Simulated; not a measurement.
# Monolayer BiBrO: surface electronic structure, part 3 of 4

Aim: the bands that angle-resolved photoemission would see on monolayer BiBrO, and the vacuum level.

DFT, r2SCAN, plane-wave PAW, default files, scalar-relativistic (the session's first sound run).

So far, gap on the k-mesh (eV): step 2 (the crystal that the slab is cut from) 2.55.

## 5. With spin–orbit coupling

This step: DFT, r2SCAN, plane-wave PAW, default files, with spin-orbit coupling.

Spin–orbit coupling splits and shifts levels of heavy atoms, so the bands are solved again with spinors.

Contents of input.yaml:

```yaml
crystal:
  lattice:
    - [3.916, 0.0, 0.0]
    - [0.0, 3.916, 0.0]
    - [0.0, 0.0, 20.605438]
  atoms:
    - { symbol: Br, position: [0.5, 0.0, 0.6376816246] }
    - { symbol: Bi, position: [0.0, 0.5, 0.5605359807] }
    - { symbol: O, position: [0.5, 0.5, 0.5] }
    - { symbol: O, position: [0.0, 0.0, 0.5] }
    - { symbol: Bi, position: [0.5, 0.0, 0.4394640193] }
    - { symbol: Br, position: [0.0, 0.5, 0.3623183754] }
kpoints:
  mp_grid: { grid: [8, 8, 1] }
  band_path:
    path: [[0.5, 0.5, 0.0], [0.0, 0.0, 0.0], [0.5, 0.0, 0.0], [0.5, 0.5, 0.0]]
    npoints: 20
scf:
  occupations: { method: fermi_dirac, width: 0.02 }
  n_extra_bands: 18
hamiltonian:
  xc: r2scan
  pseudopotentials: { kind: paw_fr }
output:
  forces: true
  write_potential: true
  volumetric_format: []
  fatbands: true
magnetization:
  noncollinear: true
  spin_orbit: true
```

On the command line:

```console
dft run input.yaml --threads 2 --pin off --max-ram 4096MiB --backend cpu --events-out ev --progress --plain --runs-dir out
```

Numbers of over 12 decimals in the logs are rounded to 6 here.

The program printed:

```text
[...]
non-collinear run that drives no moment, with spin-orbit: no starting moment large enough to seed its density (crystal.atoms[].spin), no starting occupations that ask for one, no magnetisation constraint and no magnetic field, so the semilocal B_xc is pinned to zero
Crystal: 6 atoms, lattice volume = 315.986 Å³
Basis set: ecut = 500 eV, 7979 PW (Γ), exchange–correlation on 120×120×640 points (64 copies of the dense FFT grid, shifted against one another)
Bands: 74, of which v1, the nominal top of the filled ones, is band 56 counted from 1 (55 counted from 0)
Symmetry: 16 space group operations + 16 with time reversal
[...]
k-points: 15 of 64
Projection manifold: j_resolved (fully-relativistic pseudo-atomic orbitals)
[...]
SCF iter   1: F=—  HF=-31475.677680 eV  |F-HF|=—  |Δ(HF+E_count)|=         —  Δρ=6.44e-2  dr2=1.59e1  dr2_τ=2.76e-1  dr2_m=0.00e0 (ungated)  ethr=3.10e-3  |M|=0.00e0 ∫|m|=0.00e0 μB  |m|>n=0.0e0 m-floor=0.0e0 τ_xc=0.0e0  β_m=0.30  ⟨swp⟩=7.8  Hψ=2891  notcnv=0  defer=86
[...]
spin=Noncollinear: Resta preconditioning applied to the charge; magnetization (m_x, m_y, m_z) channels mix plain (no charge-response kernel on spin).
SCF iter   2: F=—  HF=-31472.058963 eV  |F-HF|=—  |Δ(HF+E_count)|=    3.62e0  Δρ=1.94e-2  dr2=1.47e0  dr2_τ=8.75e-2  dr2_m=0.00e0 (ungated)  ethr=3.10e-3  |M|=0.00e0 ∫|m|=0.00e0 μB  |m|>n=0.0e0 m-floor=0.0e0 τ_xc=0.0e0  β_m=0.33  ⟨swp⟩=3.0  Hψ=976  notcnv=0  defer=208
[...]
SCF iter  10: F=-31471.983417 eV  HF=-31471.983417 eV  |F-HF|=2.85e-9  |Δ(HF+E_count)|=   4.03e-8  Δρ=1.01e-6  dr2=4.05e-9  dr2_τ=7.07e-11  dr2_m=0.00e0 (ungated)  ethr=1.79e-10  |M|=0.00e0 ∫|m|=0.00e0 μB  |m|>n=0.0e0 m-floor=0.0e0 τ_xc=0.0e0  ⟨swp⟩=25.9  Hψ=5888  notcnv=0
SCF 1 converged in 10 iterations: F = -31471.983417 eV  dr2 = 4.05e-9
[...]
SCF converged after 10 iterations
Magnetization: |M| = 0.0000 μB,  M = (+0.0000, +0.0000, +0.0000) μB
Absolute magnetization: 0.0000 μB (∫|m|)
  site 0: m = (+0.0000, +0.0000, +0.0000) μB, |m| = 0.0000 μB  (R = 1.32 Å)
  site 1: m = (+0.0000, +0.0000, +0.0000) μB, |m| = 0.0000 μB  (R = 0.96 Å)
  site 2: m = (+0.0000, +0.0000, +0.0000) μB, |m| = 0.0000 μB  (R = 0.96 Å)
  site 3: m = (+0.0000, +0.0000, +0.0000) μB, |m| = 0.0000 μB  (R = 0.96 Å)
  site 4: m = (+0.0000, +0.0000, +0.0000) μB, |m| = 0.0000 μB  (R = 0.96 Å)
  site 5: m = (+0.0000, +0.0000, +0.0000) μB, |m| = 0.0000 μB  (R = 1.32 Å)
Free energy (F): -31471.983417 eV
[...]
Internal energy: -31471.983417 eV  (E = F + TS)
E sigma→0 (E₀):  -31471.983417 eV
Fermi energy:    -0.520195 eV
[...]
--- Forces (eV/Å), atoms counted from 1 ---
  atom   1  Br    -0.00000000     0.00000000     0.03289492
  atom   2  Bi     0.00000000     0.00000000     0.13880148
  atom   3  O     -0.00000000     0.00000000     0.00000000
  atom   4  O      0.00000000     0.00000000    -0.00000000
  atom   5  Bi    -0.00000000     0.00000000    -0.13880148
  atom   6  Br     0.00000000     0.00000000    -0.03289492
  max |Σ_I F_I| component: 3.47e-17 eV/Å
--- Band table (eV; the first three rows and the last of 15) ---
  k-point 0: bands = [... 52 lower, -2.3097, -2.3097, -2.1814, -2.1814, 0.6884, 0.6884, 0.8867, 0.8867, ... 14 higher]
  k-point 1: bands = [... 52 lower, -2.1296, -2.1296, -2.1104, -2.1104, 1.1267, 1.1267, 1.2361, 1.2361, ... 14 higher]
  k-point 2: bands = [... 52 lower, -1.9753, -1.9753, -1.9017, -1.9017, 1.6459, 1.6459, 2.0300, 2.0300, ... 14 higher]
  k-point 14: bands = [... 52 lower, -2.4542, -2.4542, -2.4542, -2.4542, 1.9398, 1.9398, 1.9398, 1.9398, ... 14 higher]
```

Wall time 7.7 min (2 threads of Arm Neoverse V2, shared host); peak memory 2.7 GiB; 15 min of CPU time.

This step gave:

```yaml
free_energy: -31471.9834 eV
fermi_energy: -0.5202 eV
gap_on_the_k_mesh: 2.465 eV
gap_on_the_path: 2.458 eV
least_direct_gap_on_the_path: 2.870 eV
valence_top_on_path: 0.0061 eV
ionisation_potential_upper_face: 7.527 eV
upper_vacuum_level_less_the_lowest_empty_level_kohn_sham_affinity: 5.063 eV
ionisation_potential_lower_face: 7.527 eV
```

Electronic bands along the path, in eV, zero at the valence-band maximum; v1 is the highest filled band, c1 the lowest empty one:

```tsv
point	v4	v3	v2	v1	c1	c2	c3	c4
M	-0.68	-0.68	-0.68	-0.68	3.72	3.72	3.72	3.72
halfway	-0.27	-0.27	-0.10	-0.10	3.13	3.13	4.49	4.49
Γ	-0.53	-0.53	-0.41	-0.41	2.46	2.46	2.66	2.66
halfway	-0.20	-0.20	-0.13	-0.13	3.42	3.42	3.81	3.81
X	-0.09	-0.09	-0.09	-0.09	3.96	3.96	3.96	3.96
halfway	-0.59	-0.59	-0.56	-0.56	3.50	3.50	4.18	4.18
M	-0.68	-0.68	-0.68	-0.68	3.72	3.72	3.72	3.72
```

Side by side:

```tsv
quantity	this run	base run	difference
ionisation potential, upper face (eV)	7.5275	7.5857	-0.0582
upper vacuum level less the lowest empty level (Kohn–Sham affinity) (eV)	5.063	4.7399	0.323
gap on the k-mesh (eV)	2.4645	2.8458	-0.381
```

One result that differs is the gap on the k-mesh, 2.46 eV against 2.85 eV.

## 6. Maps in the surface zone

This step: DFT, r2SCAN, plane-wave PAW, default files, scalar-relativistic.

Analysers record intensity over the zone at fixed energy, so the same weights are taken on a square grid of wave vectors.

Contents of input.yaml:

```yaml
crystal:
  lattice:
    - [3.916, 0.0, 0.0]
    - [0.0, 3.916, 0.0]
    - [0.0, 0.0, 20.605438]
  atoms:
    - { symbol: Br, position: [0.5, 0.0, 0.6376816246] }
    - { symbol: Bi, position: [0.0, 0.5, 0.5605359807] }
    - { symbol: O, position: [0.5, 0.5, 0.5] }
    - { symbol: O, position: [0.0, 0.0, 0.5] }
    - { symbol: Bi, position: [0.5, 0.0, 0.4394640193] }
    - { symbol: Br, position: [0.0, 0.5, 0.3623183754] }
kpoints:
  mp_grid: { grid: [8, 8, 1] }
scf:
  occupations: { method: fermi_dirac, width: 0.02 }
  n_extra_bands: 9
hamiltonian:
  xc: r2scan
  pseudopotentials: { kind: paw }
output:
  forces: true
  write_potential: true
  volumetric_format: []
  eigenstates:
    kpoints:
      - [0.3798655, 0.3798655, 0.0]
      - [0.4573823, 0.3798655, 0.0]
      - [-0.4651009, 0.3798655, 0.0]
      - [-0.3875841, 0.3798655, 0.0]
      - [-0.3100673, 0.3798655, 0.0]
      - [-0.2325504, 0.3798655, 0.0]
      # [... 37 more points ...]
      - [0.0, -0.0775168, 0.0]
      - [0.0, 0.0, 0.0]
    e_range: [-3.0, 1.5]
    unfold:
      supercell_matrix: [[1, 0, 0], [0, 1, 0], [0, 0, 1]]
      layers:
        axis: 3
        edges: [0.168195, 0.446932, 0.447032, 0.552967, 0.553067, 0.831805]
```

The program printed:

```text
[...]
Crystal: 6 atoms, lattice volume = 315.986 Å³
Basis set: ecut = 500 eV, 7979 PW (Γ), exchange–correlation on 120×120×640 points (64 copies of the dense FFT grid, shifted against one another)
Bands: 37, of which v1, the nominal top of the filled ones, is band 28 counted from 1 (27 counted from 0)
Symmetry: 16 space group operations
[...]
k-points: 15 of 64
[...]
SCF iter   1: F=—  HF=-31547.096495 eV  |F-HF|=—  |Δ(HF+E_count)|=         —  Δρ=4.05e-3  dr2=6.06e-2  dr2_τ=1.23e-1  ethr=1.77e-3  ⟨swp⟩=10.5  Hψ=3068  notcnv=0  defer=4
[...]
SCF iter   8: F=-31547.170357 eV  HF=-31547.170357 eV  |F-HF|=4.24e-9  |Δ(HF+E_count)|=   2.51e-8  Δρ=1.48e-6  dr2=3.89e-9  dr2_τ=2.94e-10  ethr=1.79e-10  ⟨swp⟩=20.0  Hψ=5485  notcnv=0
SCF 1 converged in 8 iterations: F = -31547.170357 eV  dr2 = 3.89e-9
[...]
SCF converged after 8 iterations
Free energy (F): -31547.170357 eV
[...]
Internal energy: -31547.170357 eV  (E = F + TS)
E sigma→0 (E₀):  -31547.170357 eV
Fermi energy:    -0.377993 eV
[...]
--- Forces (eV/Å), atoms counted from 1 ---
  atom   1  Br     0.00000000     0.00000000     0.03530374
  atom   2  Bi     0.00000000     0.00000000     0.01570880
  atom   3  O      0.00000000     0.00000000     0.00000000
  atom   4  O      0.00000000     0.00000000    -0.00000000
  atom   5  Bi     0.00000000     0.00000000    -0.01570880
  atom   6  Br    -0.00000000     0.00000000    -0.03530374
  max |Σ_I F_I| component: 6.94e-18 eV/Å
--- Band table (eV; the first three rows and the last of 15) ---
  k-point 0: bands = [... 24 lower, -2.5862, -2.4992, -2.3392, -2.3392, 1.0279, 1.5423, 3.6884, 3.6884, ... 5 higher]
  k-point 1: bands = [... 24 lower, -2.5357, -2.3034, -2.2146, -2.2034, 1.5714, 1.9726, 3.4601, 3.6624, ... 5 higher]
  k-point 2: bands = [... 24 lower, -2.3917, -2.2141, -2.0179, -1.9560, 2.6747, 2.8885, 3.1987, 3.6018, ... 5 higher]
  k-point 14: bands = [... 24 lower, -2.7649, -2.7649, -2.4624, -2.4624, 2.4349, 2.4349, 4.0031, 4.0031, ... 5 higher]
```

Wall time 31 s (2 threads); peak memory 1.2 GiB.

Numbers from this step:

```
free energy                                                         : -31547.1704 eV
Fermi energy                                                        : -0.3780 eV
gap on the k-mesh                                                   : 2.846 eV
ionisation potential, upper face                                    : 7.586 eV
upper vacuum level less the lowest empty level (Kohn–Sham affinity) : 4.740 eV
ionisation potential, lower face                                    : 7.586 eV
```

A(k, E = -0.30 eV), top over kx and ky. Zero: valence-band maximum; centre [0, 0, 0]; axes [1, 0, 0], [0, 1, 0].

Values in eV⁻¹, 12 rows by 16 columns, each cell a mean:
```
0.55 0.47 0.48 0.58 0.82 1.22 1.51 1.92 1.92 1.51 1.22 0.82 0.58 0.48 0.47 0.55
0.47 0.44 0.44 0.49 0.62 1.08 1.75 2.14 2.14 1.75 1.08 0.62 0.49 0.44 0.44 0.47
0.59 0.48 0.50 0.62 0.89 1.23 1.42 1.85 1.85 1.42 1.23 0.89 0.62 0.50 0.48 0.59
0.96 0.67 0.71 1.01 1.21 1.04 0.98 1.52 1.52 0.98 1.04 1.21 1.01 0.71 0.67 0.96
1.33 1.44 1.42 1.28 0.98 0.86 1.12 1.62 1.62 1.12 0.86 0.98 1.28 1.42 1.44 1.33
1.77 2.08 2.05 1.71 1.45 1.48 1.58 1.40 1.40 1.58 1.48 1.45 1.71 2.05 2.08 1.77
1.77 2.08 2.05 1.71 1.45 1.48 1.58 1.40 1.40 1.58 1.48 1.45 1.71 2.05 2.08 1.77
1.33 1.44 1.42 1.28 0.98 0.86 1.12 1.62 1.62 1.12 0.86 0.98 1.28 1.42 1.44 1.33
0.96 0.67 0.71 1.01 1.21 1.04 0.98 1.52 1.52 0.98 1.04 1.21 1.01 0.71 0.67 0.96
0.59 0.48 0.50 0.62 0.89 1.23 1.42 1.85 1.85 1.42 1.23 0.89 0.62 0.50 0.48 0.59
0.47 0.44 0.44 0.49 0.62 1.08 1.75 2.14 2.14 1.75 1.08 0.62 0.49 0.44 0.44 0.47
0.55 0.47 0.48 0.58 0.82 1.22 1.51 1.92 1.92 1.51 1.22 0.82 0.58 0.48 0.47 0.55
```
Columns: kx (Å⁻¹) from -0.995 to 0.995; rows upwards: ky (Å⁻¹) from -0.995 to 0.995.

A(k, E = -0.80 eV), top over kx and ky. Zero: valence-band maximum; centre [0, 0, 0]; axes [1, 0, 0], [0, 1, 0].

Ten even steps from '0' (1.00 eV⁻¹) to '9' (3.10 eV⁻¹):
```
00000262126200000
00000362026300000
00000362026300000
00000362126300000
00000142024100000
23331033133013332
66664345454346666
22222356665322222
10010146964101001
22222356665322222
66664345454346666
23331033133013332
00000142024100000
00000362126300000
00000362026300000
00000362026300000
00000262126200000
```
Columns: kx (Å⁻¹) from -0.995 to 0.995; rows upwards: ky (Å⁻¹) from -0.995 to 0.995.

Levels are drawn here with a half width of 0.2 eV, so heights of A(k,E) don't compare between steps with other widths.

In the map at -0.30 eV the intensity peaks 0.75 Å⁻¹ from the map's centre (the map runs past the first zone), and 72 % of the points pass 30 % of that peak; the grid step of 0.12 Å⁻¹ is coarse against sharp contours.

## 7. Spin texture

This step: DFT, r2SCAN, plane-wave PAW, default files, with spin-orbit coupling.

Spinor states on a small grid round the zone centre. With an inversion centre and no moments every level is a pair of opposite spins, so no net spin is expected.

Contents of input.yaml:

```yaml
crystal:
  lattice:
    - [3.916, 0.0, 0.0]
    - [0.0, 3.916, 0.0]
    - [0.0, 0.0, 20.605438]
  atoms:
    - { symbol: Br, position: [0.5, 0.0, 0.6376816246] }
    - { symbol: Bi, position: [0.0, 0.5, 0.5605359807] }
    - { symbol: O, position: [0.5, 0.5, 0.5] }
    - { symbol: O, position: [0.0, 0.0, 0.5] }
    - { symbol: Bi, position: [0.5, 0.0, 0.4394640193] }
    - { symbol: Br, position: [0.0, 0.5, 0.3623183754] }
kpoints:
  mp_grid: { grid: [8, 8, 1] }
  band_path:
    path:
      - [-0.2493003, -0.2493003, 0.0]
      - [-0.1869752, -0.2493003, 0.0]
      - [-0.1246502, -0.2493003, 0.0]
      - [-0.0623251, -0.2493003, 0.0]
      - [0.0, -0.2493003, 0.0]
      - [0.0623251, -0.2493003, 0.0]
      # [... 73 more points ...]
      - [0.1869752, 0.2493003, 0.0]
      - [0.2493003, 0.2493003, 0.0]
    npoints: 1
scf:
  occupations: { method: fermi_dirac, width: 0.02 }
  n_extra_bands: 18
hamiltonian:
  xc: r2scan
  pseudopotentials: { kind: paw_fr }
output:
  forces: true
  write_potential: true
  volumetric_format: []
  fatbands: true
magnetization:
  noncollinear: true
  spin_orbit: true
```

The program printed:

```text
[...]
Crystal: 6 atoms, lattice volume = 315.986 Å³
Basis set: ecut = 500 eV, 7979 PW (Γ), exchange–correlation on 120×120×640 points (64 copies of the dense FFT grid, shifted against one another)
Bands: 74, of which v1, the nominal top of the filled ones, is band 56 counted from 1 (55 counted from 0)
Symmetry: 16 space group operations + 16 with time reversal
[...]
k-points: 15 of 64
Projection manifold: j_resolved (fully-relativistic pseudo-atomic orbitals)
[...]
SCF iter   1: F=—  HF=-31475.677680 eV  |F-HF|=—  |Δ(HF+E_count)|=         —  Δρ=6.44e-2  dr2=1.59e1  dr2_τ=2.76e-1  dr2_m=0.00e0 (ungated)  ethr=3.10e-3  |M|=0.00e0 ∫|m|=0.00e0 μB  |m|>n=0.0e0 m-floor=0.0e0 τ_xc=0.0e0  β_m=0.30  ⟨swp⟩=7.8  Hψ=2891  notcnv=0  defer=86
[...]
SCF iter  10: F=-31471.983417 eV  HF=-31471.983417 eV  |F-HF|=2.85e-9  |Δ(HF+E_count)|=   4.03e-8  Δρ=1.01e-6  dr2=4.05e-9  dr2_τ=7.07e-11  dr2_m=0.00e0 (ungated)  ethr=1.79e-10  |M|=0.00e0 ∫|m|=0.00e0 μB  |m|>n=0.0e0 m-floor=0.0e0 τ_xc=0.0e0  ⟨swp⟩=25.9  Hψ=5888  notcnv=0
SCF 1 converged in 10 iterations: F = -31471.983417 eV  dr2 = 4.05e-9
[...]
SCF converged after 10 iterations
Magnetization: |M| = 0.0000 μB,  M = (+0.0000, +0.0000, +0.0000) μB
Absolute magnetization: 0.0000 μB (∫|m|)
  site 0: m = (+0.0000, +0.0000, +0.0000) μB, |m| = 0.0000 μB  (R = 1.32 Å)
  site 1: m = (+0.0000, +0.0000, +0.0000) μB, |m| = 0.0000 μB  (R = 0.96 Å)
  site 2: m = (+0.0000, +0.0000, +0.0000) μB, |m| = 0.0000 μB  (R = 0.96 Å)
  site 3: m = (+0.0000, +0.0000, +0.0000) μB, |m| = 0.0000 μB  (R = 0.96 Å)
  site 4: m = (+0.0000, +0.0000, +0.0000) μB, |m| = 0.0000 μB  (R = 0.96 Å)
  site 5: m = (+0.0000, +0.0000, +0.0000) μB, |m| = 0.0000 μB  (R = 1.32 Å)
Free energy (F): -31471.983417 eV
[...]
Internal energy: -31471.983417 eV  (E = F + TS)
E sigma→0 (E₀):  -31471.983417 eV
Fermi energy:    -0.520195 eV
[...]
--- Forces (eV/Å), atoms counted from 1 ---
  atom   1  Br    -0.00000000     0.00000000     0.03289492
  atom   2  Bi     0.00000000     0.00000000     0.13880148
  atom   3  O     -0.00000000     0.00000000     0.00000000
  atom   4  O      0.00000000     0.00000000    -0.00000000
  atom   5  Bi    -0.00000000     0.00000000    -0.13880148
  atom   6  Br     0.00000000     0.00000000    -0.03289492
  max |Σ_I F_I| component: 3.47e-17 eV/Å
--- Band table (eV; the first three rows and the last of 15) ---
  k-point 0: bands = [... 52 lower, -2.3097, -2.3097, -2.1814, -2.1814, 0.6884, 0.6884, 0.8867, 0.8867, ... 14 higher]
  k-point 1: bands = [... 52 lower, -2.1296, -2.1296, -2.1104, -2.1104, 1.1267, 1.1267, 1.2361, 1.2361, ... 14 higher]
  k-point 2: bands = [... 52 lower, -1.9753, -1.9753, -1.9017, -1.9017, 1.6459, 1.6459, 2.0300, 2.0300, ... 14 higher]
  k-point 14: bands = [... 52 lower, -2.4542, -2.4542, -2.4542, -2.4542, 1.9398, 1.9398, 1.9398, 1.9398, ... 14 higher]
```

Elapsed: 9.1 min, on 2 threads; peak memory 3 GiB.

Numbers from this step:

```yaml
free_energy: -31471.9834 eV
fermi_energy: -0.5202 eV
gap_on_the_k_mesh: 2.465 eV
ionisation_potential_upper_face: 7.527 eV
upper_vacuum_level_less_the_lowest_empty_level_kohn_sham_affinity: 5.063 eV
ionisation_potential_lower_face: 7.527 eV
```

The spin that the program lists for each member of a degenerate pair is arbitrary, and the pair's sum vanishes, so no texture is drawn.

[end of part 3 of 4]

[Logs are printed without paths, hosts, clocks, repeated set-up lines and the standing remarks that a program may print on its own settings, such as how far it seeks lower states.]

[Hosts, paths, dates, database ids (printed as entryN), source tags and the programs' standing remarks are cut or masked in the printed files.]

[Maps of the electrostatic potential energy from the program leave out the sawtooth potential of an applied field or a dipole correction, so their vacuum need not be flat; work functions include it.]
